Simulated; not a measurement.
## The antisite K_Pd in K2PdCl4 (P4/mmm) at charge 0

Wanted: the geometry of K_Pd at charge 0 in K2PdCl4 (P4/mmm), and the states that it brings. We take a cell of 56 host atoms with 1 Pd taken out and 1 K put in.

Main program and level: unnamed code; plane-wave PAW DFT, PBEsol; relaxation and single points of a defect supercell.

## 1. The structure

The cell holds 56 atoms: 17 K, 7 Pd and 32 Cl. Its edges and angles: a = 9.890 Å, b = 9.890 Å, c = 16.353 Å, α = 90.0°, β = 90.0°, γ = 90.0°. It derives from K2PdCl4 (space group P4/mmm). Nearest the centre at fractional (0.500, 0.500, 0.500): K34 at 0.00 Å, Cl38 at 2.29 Å, Cl42 at 2.29 Å, Cl39 at 2.29 Å, Cl36 at 2.29 Å, K16 at 4.05 Å, K30 at 4.05 Å, K31 at 4.05 Å.

As a file:

```xyz
56
Lattice="6.9936 6.9936 0.0000 -6.9936 6.9936 0.0000 0.0000 0.0000 16.3525" Properties=species:S:1:pos:R:3 pbc="T T T"
K    -3.4968    6.9936    2.0441
K     3.4968    6.9936    2.0441
K     0.0000    3.4968    2.0441
K     0.0000   10.4904    2.0441
Pd    0.0000    0.0000    0.0000
Pd    0.0000    6.9936    0.0000
Cl   -5.3717    5.3717    0.0000
Cl    1.6219    5.3717    0.0000
Cl    1.6219    1.6219    0.0000
Cl    1.6219    8.6155    0.0000
Cl   -1.6219    5.3717    0.0000
Cl    5.3717    5.3717    0.0000
Cl   -1.6219    1.6219    0.0000
Cl   -1.6219    8.6155    0.0000
K    -3.4968    6.9936    6.1322
K     3.4968    6.9936    6.1322
K     0.0000    3.4968    6.1322
K     0.0000   10.4904    6.1322
Pd    0.0000    0.0000    4.0881
Pd    0.0000    6.9936    4.0881
Cl   -5.3717    5.3717    4.0881
Cl    1.6219    5.3717    4.0881
Cl    1.6219    1.6219    4.0881
Cl    1.6219    8.6155    4.0881
Cl   -1.6219    5.3717    4.0881
Cl    5.3717    5.3717    4.0881
Cl   -1.6219    1.6219    4.0881
Cl   -1.6219    8.6155    4.0881
K    -3.4968    6.9936   10.2203
K     3.4968    6.9936   10.2203
K     0.0000    3.4968   10.2203
K     0.0000   10.4904   10.2203
Pd    0.0000    0.0000    8.1763
K     0.0000    6.9936    8.1763
Cl   -5.3717    5.3717    8.1763
Cl    1.6219    5.3717    8.1763
Cl    1.6219    1.6219    8.1763
Cl    1.6219    8.6155    8.1763
Cl   -1.6219    5.3717    8.1763
Cl    5.3717    5.3717    8.1763
Cl   -1.6219    1.6219    8.1763
Cl   -1.6219    8.6155    8.1763
K    -3.4968    6.9936   14.3084
K     3.4968    6.9936   14.3084
K     0.0000    3.4968   14.3084
K     0.0000   10.4904   14.3084
Pd    0.0000    0.0000   12.2644
Pd    0.0000    6.9936   12.2644
Cl   -5.3717    5.3717   12.2644
Cl    1.6219    5.3717   12.2644
Cl    1.6219    1.6219   12.2644
Cl    1.6219    8.6155   12.2644
Cl   -1.6219    5.3717   12.2644
Cl    5.3717    5.3717   12.2644
Cl   -1.6219    1.6219   12.2644
Cl   -1.6219    8.6155   12.2644
```

The host's dielectric constants go in as inputs: (2.99, 2.99, 2.47) for the electrons alone, (5.62, 5.62, 4.55) with the ions, from a response run on this crystal (DFPT, PBEsol) at that run's own cell.

The cell's shortest repeat is 9.9 Å.

Spin is on, and the cell's moment is fixed at 1 μB.

## 2. Relaxation, PBEsol

Each atom starts 0.05 Å or so off its site in a random direction: a symmetric start keeps its symmetry, and would miss off-centre moves and Jahn–Teller distortions. Forces are taken at one point at (¼, ¼, ¼). The electron count is odd, so at least one spin is unpaired; this run locks the moment at 1 μB.

Input file q0_M1.relax/input.yaml:

```yaml
crystal:
  lattice:
    - [6.99361511, 6.99361511, 0.0]
    - [-6.99361511, 6.99361511, 0.0]
    - [0.0, 0.0, 4.08812543]
  atoms:
    - { symbol: K, position: [0.25, 0.75, 0.5] }
    - { symbol: K, position: [0.75, 0.25, 0.5] }
    - { symbol: K, position: [0.25, 0.25, 0.5] }
    - { symbol: K, position: [0.75, 0.75, 0.5] }
    - { symbol: Pd, position: [0.0, 0.0, 0.0] }
    - { symbol: Pd, position: [0.5, 0.5, 0.0] }
    - { symbol: Cl, position: [0.0, 0.76809166, 0.0] }
    - { symbol: Cl, position: [0.5, 0.26809166, 0.0] }
    - { symbol: Cl, position: [0.23190834, 0.0, 0.0] }
    - { symbol: Cl, position: [0.73190834, 0.5, 0.0] }
    - { symbol: Cl, position: [0.26809166, 0.5, 0.0] }
    - { symbol: Cl, position: [0.76809166, 0.0, 0.0] }
    - { symbol: Cl, position: [0.0, 0.23190834, 0.0] }
    - { symbol: Cl, position: [0.5, 0.73190834, 0.0] }
  supercell: [1, 1, 4]
  defects: [{ substitution: { at: 33, symbol: K } }]
basis:
  ecutwfc: 420
  xc_grid: 2
hamiltonian:
  xc: pbesol
kpoints:
  mp_grid: { grid: [1, 1, 1], shift: [0.25, 0.25, 0.25] }
magnetization:
  spin_polarized: true
  initial_magnetization: 1
  spin_locking: { lock_magnetization: hard }
scf:
  occupations: { method: fixed }
  max_iter: 100
output:
  forces: true
  charged_corrections: { epsilon: [2.99, 2.99, 2.47], static_epsilon: [5.62, 5.62, 4.55] }
relax:
  f_tol: 0.02
  max_steps: 80
  random_displacement: { amplitude: 0.05, seed: 6689 }
checkpoint:
  write: "../q0_M1.relax.run"
  compress: false
  write_wavefunctions: true
  write_every: 100000
```

On the command line:

```sh
dft run input.yaml --threads 4 --pin off --max-ram 7536MiB --backend cpu --events-out ev --progress --plain --runs-dir out
```

Numbers of over 12 decimals in the logs are rounded to 6 here.

Log:

```text
[... repeated set-up lines and file paths are left out, and long positions are rounded to six places ...]
Engine: dft, aarch64-unknown-linux-gnu
Pseudopotentials: kind: paw
Pseudopotential: K, paw, valence charge 9, recommended cutoff 420 eV (normal), K.paw
Pseudopotential: Pd, paw, valence charge 18, recommended cutoff 420 eV (normal), Pd.paw
Pseudopotential: Cl, paw, valence charge 7, recommended cutoff 420 eV (normal), Cl.paw
Functional definition: PBEsol
  exchange = pbesol_x
  correlation = pbesol_c
Crystal: 56 atoms, lattice volume = 1599.623 Å³
Basis set: ecut = 420 eV, 31131 PW (Γ), exchange–correlation on 144×144×240 points (8 copies of the dense FFT grid, shifted against one another)
Bands: 308, of which v1, the nominal top of the filled ones, is band 252 counted from 1 (251 counted from 0)
Symmetry: 1 space group operations
k-points: 1
Non-local potential: K, projectors of the file, l = 0: 3, l = 1: 2, l = 2: 2
Non-local potential: Pd, projectors of the file, l = 0: 2, l = 1: 2, l = 2: 2, l = 3: 1
Non-local potential: Cl, projectors of the file, l = 0: 2, l = 1: 2, l = 2: 2
PAW form: soft (Blöchl's): semilocal exchange-correlation on the pseudo side does not see the compensation charge
PAW frozen core: K, regenerated for the run's functional, and the local potential with it (the file was generated under x = pbe(κ = 0.804, μ = 0.219515), c = pbe(β = 0.066725))
PAW frozen core: Pd, regenerated for the run's functional, and the local potential with it (the file was generated under x = pbe(κ = 0.804, μ = 0.219515), c = pbe(β = 0.066725))
PAW frozen core: Cl, regenerated for the run's functional, and the local potential with it (the file was generated under x = pbe(κ = 0.804, μ = 0.219515), c = pbe(β = 0.066725))
PAW one-centre angular grid: K, 110 points (default); XC on 64 Gauss nodes
PAW one-centre angular grid: Pd, 590 points (default); XC on 64 Gauss nodes
PAW one-centre angular grid: Cl, 110 points (default); XC on 64 Gauss nodes
Initial density: superposition of atomic densities (chi_scale 0.1, normalization cell, long waves kept (reshape's long-wave potential 0.44 eV rms))
Starting moments: Σ|m| = 1 μB on 56 of 56 sites
Initial wavefunctions: pseudopotential atomic-orbital guess
Functional: x = pbesol(κ = 0.804, μ = 0.123457), c = pbesol(β = 0.046)
SCF iter   1: F=—  HF=-108190.117967 eV  |F-HF|=—  |Δ(HF+E_count)|=         —  Δρ=4.27e-2 (↑3.96e-2 ↓4.27e-2)  dr2=2.07e2  dr2_m=3.58e-1  M=1.000 μB ∫|m|=1.049 μB  β_m=0.30  ethr=3.10e-3  ⟨swp⟩=6.0  Hψ=2560  notcnv=0  defer=106
preconditioner: auto → Resta (q_TF=auto, 2.250 Å⁻¹)  ε∞=3.4  [insulator: Δε(μ)=0.017 eV  Ē_g=11.983 eV  n_scr=302 (ndim 8)  ℏωp=18.7 eV  f_vac=0.086  ε∞_Penn≈3.4]
[...]
Starting moments: Σ|m| = 1 μB on 56 of 56 sites; this step starts from the density that it was given
[...]
SCF 2 converged in 15 iterations: F = -108141.069444 eV  dr2 = 6.10e-7
relax step   2: F+E_penalty+E_count = -108141.06944411 eV  Δ(F+E_penalty+E_count) = -2.569e0 eV  max|allowed force component| = 1.680e0 eV/Å  Δτ_max = 0.1972 Å  (15 SCF iters, dr2 threshold 1.00e-4 eV, accepted)
[...]
Step failed. What follows is not a result of the run: it is the report of the last solve that finished, which converged after 15 SCF iterations.
Magnetization: 1.0000 μB (252.0000 up, 251.0000 down)
Absolute magnetization: 1.0510 μB (∫|ρ↑−ρ↓|, with the PAW one-centre terms)
Spin contamination: 0.0006 ħ² per cell (⟨S²⟩ above its minimum at these occupations)
Per-site moments (μB) at R_I (Å): [(-5.374532199546729e-6, 1.298006), (-6.469392155276033e-6, 1.306383), (4.67436915282515e-6, 1.299340), [... 53 left out ...]
Free energy (F): -108141.069444 eV
Harris-Foulkes:  -108141.069444 eV  (|F-HF|=2.41e-7)
Internal energy: -108141.069444 eV  (E = F + TS)
E sigma→0 (E₀):  -108141.069444 eV
Fermi energy:    2.535132 (↑ 2.524950, ↓ 2.535132) eV
--- Per-component energies (eV) ---
  E_band       = -5420.148394
  E_kinetic    = 13065.301648
  E_local      = -49484.462753  (includes V_loc(G=0)·N_el)
  E_nonlocal   = 2696.939313
  E_hartree    = 19581.290639
  E_xc         = -6831.383542
  E_vxc        = -8140.571784  (∫ρ·V_xc dr)
  E_paw        = -59282.695492  (= ΣΔE_a)
  E_vpaw       = -2719.932035  (= ΣTr[D̂ρ^β])
  E_aug_tail   = 0.004386  (compensation charges beyond the density's cutoff)
  E_ewald      = -27892.525186
  E_core_change = 6.461544  (= ΣΔE_core)
  E_smearing   = -0.000000  (= −TS)
  E_closure    = 0.000000  (closes the sum)
  Σ components = -108141.069444   (vs F -108141.069444, Δ=0.00e0)
--- Forces (eV/Å), atoms counted from 1 ---
  atom   1  K     -0.03694788    -0.03950786    -0.09601337
  atom   2  K      0.01325313     0.02767494     0.01782938
  [... 12 atoms left out ...]
  atom  15  K     -0.01475296     0.04990824     0.10805319
  atom  16  K     -0.00587675     0.01288546     0.16665027
  [... 13 atoms left out ...]
  atom  30  K     -0.04662631    -0.01529366    -0.07749302
  atom  31  K     -0.01556729    -0.03941609    -0.08721124
  atom  32  K     -0.03984575    -0.01084135    -0.04332453
  [... 1 atom left out ...]
  atom  34  K     -0.38432359     0.22780918     0.05286691
  [... 1 atom left out ...]
  atom  36  Cl     1.59439363    -1.55493231    -0.02937196
  [... 1 atom left out ...]
  atom  38  Cl     1.66775072     1.67959392    -0.05756972
  atom  39  Cl    -1.59216174    -1.50790261    -0.01270481
  [... 2 atoms left out ...]
  atom  42  Cl    -1.22098530     1.19182927    -0.03492655
  [... 14 atoms left out ...]
  max |Σ_I F_I| component: 1.58e-4 eV/Å
--- Band table (eV) ---
  k-point 0 ↑: bands = ["-80.9344", "-80.7804", "-80.7759", "-80.7693", [... 300 left out ...] "10.7627", "10.8050", "10.8573", "10.8759"]
  k-point 0 ↓: bands = ["-80.8342", "-80.7586", "-80.7586", "-80.7415", [... 300 left out ...] "10.7676", "10.8093", "10.8606", "10.8795"]
End of that report.
Error: did not converge after 100 iterations: dr2 = 3.38e-2 (threshold 1.00e-4), under the density mixer `msr1`, which `scf.mixing.algorithm: auto` chose by the deck's other keys (type `scf.mixing.algorithm: msr1` to keep it); [...]
```

The job ended after 8.2 min (4 threads of Arm Neoverse V2, shared host; peak memory 4.3 GiB).

No converged result was reached; the numbers in the log don't describe the system.

The program's message: “Error: did not converge after 100 iterations: dr2 = 3.38e-2 (threshold 1.00e-4), under the density mixer `msr1`, which `scf.mixing.algorithm: auto` chose by the deck's other keys (type `scf.mixing.alg …”

## 3. Geometry

Random displacements of about 0.05 Å break the site symmetry at the start, so that the relaxation can reach a distorted minimum if there is one. Forces are taken at one point at (¼, ¼, ¼). The electron count is odd, so at least one spin is unpaired; this run locks the moment at 1 μB.

The mend: a small smearing, so that levels that cross can share an electron.

q0_M1.relax_smeared/input.yaml, as its differences from q0_M1.relax/input.yaml of step 2:

```diff
@@ -34,3 +34,3 @@
 scf:
-  occupations: { method: fixed }
+  occupations: { method: fermi_dirac, width: 0.01 }
   max_iter: 100
@@ -44,3 +44,3 @@
 checkpoint:
-  write: "../q0_M1.relax.run"
+  write: "../q0_M1.relax_smeared.run"
   compress: false
```

Log:

```text
[...]
Crystal: 56 atoms, lattice volume = 1599.623 Å³
Basis set: ecut = 420 eV, 31131 PW (Γ), exchange–correlation on 144×144×240 points (8 copies of the dense FFT grid, shifted against one another)
Bands: 308, of which v1, the nominal top of the filled ones, is band 252 counted from 1 (251 counted from 0)
Symmetry: 1 space group operations
k-points: 1
[...]
Starting moments: Σ|m| = 1 μB on 56 of 56 sites
[...]
SCF iter   1: F=—  HF=-108190.120435 eV  |F-HF|=—  |Δ(HF+E_count)|=         —  Δρ=4.22e-2 (↑3.95e-2 ↓4.22e-2)  dr2=2.04e2  dr2_m=2.38e-1  M=1.000 μB ∫|m|=1.040 μB  β_m=0.30  ethr=3.10e-3  ⟨swp⟩=8.0  Hψ=2788  notcnv=0  defer=58
[...]
spin=Collinear: Kerker preconditioning applied to the charge; magnetization (m = ρ↑ − ρ↓) channel mixes plain (no charge-response kernel on spin).
SCF iter   2: F=—  HF=-108163.510131 eV  |F-HF|=—  |Δ(HF+E_count)|=    2.66e1  Δρ=2.24e-2 (↑2.11e-2 ↓2.24e-2)  dr2=6.63e1  dr2_m=1.32e-1  M=1.000 μB ∫|m|=1.031 μB  β_m=0.42  ethr=3.10e-3  ⟨swp⟩=3.0  Hψ=1242  notcnv=0  defer=96
[...]
SCF iter  20: F=-108138.507374 eV  HF=-108138.507374 eV  |F-HF|=2.15e-8  |Δ(HF+E_count)|=   1.32e-7  Δρ=1.72e-6 (↑5.33e-7 ↓1.72e-6)  dr2=1.08e-7  dr2_m=1.16e-8  M=1.000 μB ∫|m|=1.040 μB  ethr=1.12e-9  ⟨swp⟩=2.0  Hψ=1122  notcnv=0
SCF 1 converged in 20 iterations: F = -108138.507374 eV  dr2 = 1.08e-7
[...]
relax step   1: F+E_penalty+E_count = -108138.50737393 eV  Δ(F+E_penalty+E_count) = +0.000e0 eV  max|allowed force component| = 3.471e0 eV/Å  Δτ_max = 0.0000 Å  (20 SCF iters, dr2 threshold 1.00e-5 eV, accepted)
[... the SCF cycles and remarks between the steps are left out from here to the last step ...]
relax step   2: F+E_penalty+E_count = -108141.07406258 eV  Δ(F+E_penalty+E_count) = -2.567e0 eV  max|allowed force component| = 1.687e0 eV/Å  Δτ_max = 0.1954 Å  (15 SCF iters, dr2 threshold 1.00e-4 eV, accepted)
relax step   3: F+E_penalty+E_count = -108142.21858406 eV  Δ(F+E_penalty+E_count) = -1.145e0 eV  max|allowed force component| = 6.579e-1 eV/Å  Δτ_max = 0.1950 Å  (20 SCF iters, dr2 threshold 1.00e-4 eV, accepted)
relax step   4: F+E_penalty+E_count = -108142.57812431 eV  Δ(F+E_penalty+E_count) = -3.595e-1 eV  max|allowed force component| = 7.006e-2 eV/Å  Δτ_max = 0.2000 Å  (23 SCF iters, dr2 threshold 6.59e-5 eV, accepted)
relax step   5: F+E_penalty+E_count = -108142.58930811 eV  Δ(F+E_penalty+E_count) = -1.118e-2 eV  max|allowed force component| = 6.250e-2 eV/Å  Δτ_max = 0.0787 Å  (18 SCF iters, accepted)
relax step   6: F+E_penalty+E_count = -108142.59436828 eV  Δ(F+E_penalty+E_count) = -5.060e-3 eV  max|allowed force component| = 7.775e-2 eV/Å  Δτ_max = 0.0541 Å  (24 SCF iters, accepted)
relax step   7: F+E_penalty+E_count = -108142.61346152 eV  Δ(F+E_penalty+E_count) = -1.909e-2 eV  max|allowed force component| = 8.215e-2 eV/Å  Δτ_max = 0.1995 Å  (17 SCF iters, dr2 threshold 4.81e-6 eV, accepted)
relax step   8: F+E_penalty+E_count = -108142.63213609 eV  Δ(F+E_penalty+E_count) = -1.867e-2 eV  max|allowed force component| = 5.243e-2 eV/Å  Δτ_max = 0.1985 Å  (22 SCF iters, dr2 threshold 6.75e-6 eV, accepted)
relax step   9: F+E_penalty+E_count = -108142.64372035 eV  Δ(F+E_penalty+E_count) = -1.158e-2 eV  max|allowed force component| = 4.952e-2 eV/Å  Δτ_max = 0.1954 Å  (20 SCF iters, dr2 threshold 1.12e-6 eV, accepted)
relax step  10: F+E_penalty+E_count = -108142.64837035 eV  Δ(F+E_penalty+E_count) = -4.650e-3 eV  max|allowed force component| = 9.986e-3 eV/Å  Δτ_max = 0.0264 Å  (25 SCF iters, dr2 threshold 9.99e-7 eV, accepted)
[...]
SCF iter   3: F=-108142.648370 eV  HF=-108142.648370 eV  |F-HF|=1.13e-8  |Δ(HF+E_count)|=  2.33e-10  Δρ=1.31e-7 (↑1.14e-7 ↓1.31e-7)  dr2=1.60e-8  dr2_m=1.93e-11  M=1.000 μB ∫|m|=1.046 μB  ethr=4.41e-12  ⟨swp⟩=1.0  Hψ=1142  notcnv=0
SCF 11 converged in 3 iterations: F = -108142.648370 eV  dr2 = 1.60e-8
relax step  11: F+E_penalty+E_count = -108142.64837038 eV  Δ(F+E_penalty+E_count) = -2.935e-8 eV  max|allowed force component| = 9.989e-3 eV/Å  Δτ_max = 0.0000 Å  (3 SCF iters, accepted)
NSCF: frozen V_eff on 1 k-points
the band table was solved once a step of the walk had ended and its energy, with any forces and stress, was formed, with the checks that follow a solve (2695 applications of the Hamiltonian). They found nothing against the state; [...]
SCF converged after 3 iterations
Magnetization: 1.0000 μB (252.0000 up, 251.0000 down)
Absolute magnetization: 1.0450 μB (∫|ρ↑−ρ↓|, with the PAW one-centre terms)
[...]
Per-site moments (μB) at R_I (Å): [(2.3130768404321448e-5, 1.307973), (2.3124076299994955e-5, 1.307897), (0.000121335, 1.307385), [... 53 left out ...]
Free energy (F): -108142.648370 eV
[...]
Internal energy: -108142.630251 eV  (E = F + TS)
E sigma→0 (E₀):  -108142.639311 eV
Entropy (-TS):   -0.018119 eV (-0.324 meV/atom)
Fermi energy:    2.512434 (↑ 3.384098, ↓ 2.512354) eV
[...]
--- Forces (eV/Å), atoms counted from 1 ---
  atom   1  K      0.00007750     0.00009126    -0.00730407
  atom   2  K      0.00029184    -0.00025713    -0.00669143
  [... 12 atoms left out ...]
  atom  15  K     -0.00266710     0.00049221     0.00000075
  atom  16  K      0.00288086    -0.00089273     0.00063376
  [... 13 atoms left out ...]
  atom  30  K      0.00164739     0.00011232     0.00397963
  atom  31  K     -0.00058738    -0.00166260     0.00389966
  atom  32  K      0.00033533     0.00178173     0.00344448
  [... 1 atom left out ...]
  atom  34  K     -0.00128674     0.00061596     0.00951935
  [... 1 atom left out ...]
  atom  36  Cl     0.00062257    -0.00183783    -0.00708249
  [... 1 atom left out ...]
  atom  38  Cl    -0.00051389     0.00324469    -0.00749104
  atom  39  Cl     0.00053058    -0.00235777    -0.00740793
  [... 2 atoms left out ...]
  atom  42  Cl    -0.00073150     0.00074465    -0.00680036
  [... 14 atoms left out ...]
  max |Σ_I F_I| component: 1.06e-4 eV/Å
--- Band table (eV) ---
[...]
--- Relaxed structure (11 steps of the walk, 11 accepted, 0 SCFs on fresh bases) ---
  F+E_penalty+E_count = -108142.64837038 eV   max|allowed force component| = 9.989e-3 eV/Å
  atoms:
    - { symbol: K, position: [0.247944, 0.752288, 0.125008] }
    - { symbol: K, position: [0.751147, 0.249142, 0.124974] }
    [... 12 atoms left out ...]
    - { symbol: K, position: [0.260302, 0.740412, 0.379724] }
    - { symbol: K, position: [0.739296, 0.261544, 0.379669] }
    [... 13 atoms left out ...]
    - { symbol: K, position: [0.754465, 0.245366, 0.617852] }
    - { symbol: K, position: [0.244799, 0.245821, 0.617677] }
    - { symbol: K, position: [0.754489, 0.755690, 0.617581] }
    [... 1 atom left out ...]
    - { symbol: K, position: [0.499583, 0.500653, 0.551854] }
    [... 1 atom left out ...]
    - { symbol: Cl, position: [0.499687, 0.221085, 0.501893] }
    [... 1 atom left out ...]
    - { symbol: Cl, position: [0.779282, 0.500598, 0.502133] }
    - { symbol: Cl, position: [0.219956, 0.500909, 0.501966] }
    [... 2 atoms left out ...]
    - { symbol: Cl, position: [0.499567, 0.780386, 0.502095] }
    [... 14 atoms left out ...]
```

It took 17 min on 4 threads; peak memory 4.9 GiB.

Relaxation path:

```csv
step,energy less that of the first step (eV),largest force component (eV/Å)
1,0.0000,3.4708
2,-2.5667,1.6865
3,-3.7112,0.6579
4,-4.0708,0.0701
5,-4.0819,0.0625
6,-4.0870,0.0778
7,-4.1061,0.0822
8,-4.1248,0.0524
9,-4.1363,0.0495
10,-4.1410,0.0100
11,-4.1410,0.0100
```

The atoms that moved most (Å, from the sites as typed, ahead of the random displacement, the mean shift of all atoms taken out):

```csv
atom,dx,dy,dz,length
K34,0.001,0.000,0.858,0.858
Cl38,0.335,0.334,0.045,0.475
Cl42,-0.334,0.334,0.045,0.474
Cl36,0.335,-0.333,0.041,0.474
Cl39,-0.335,-0.332,0.042,0.474
K18,0.001,-0.151,0.089,0.176
K17,-0.001,0.150,0.091,0.175
K15,0.147,0.003,0.088,0.171
```

The largest force component ends at 0.0100 eV/Å, within the tolerance of 0.02 eV/Å. The energy fell by 4.14 eV, counted from the randomly displaced start.

Neighbours of K34 at the end:

```csv
atom,distance (Å)
Cl36,2.883
Cl38,2.883
Cl39,2.883
Cl42,2.884
Pd48,3.292
K31,3.723
K32,3.725
K30,3.728
K29,3.729
```

(Part 1 of 2 ends here.)

[Logs are printed without paths, hosts, clocks, repeated set-up lines and the standing remarks that a program may print on its own settings, such as how far it seeks lower states.]

[Hosts, paths, dates, database ids (printed as entryN), source tags and the programs' standing remarks are cut or masked in the printed files.]

[A defect's name tells the site on which it was built; relaxed atoms can leave that site.]

[For some hosts the program warned that the k-mesh of the response run may be too coarse for force constants and the static dielectric constant; such warnings are not shown here.]
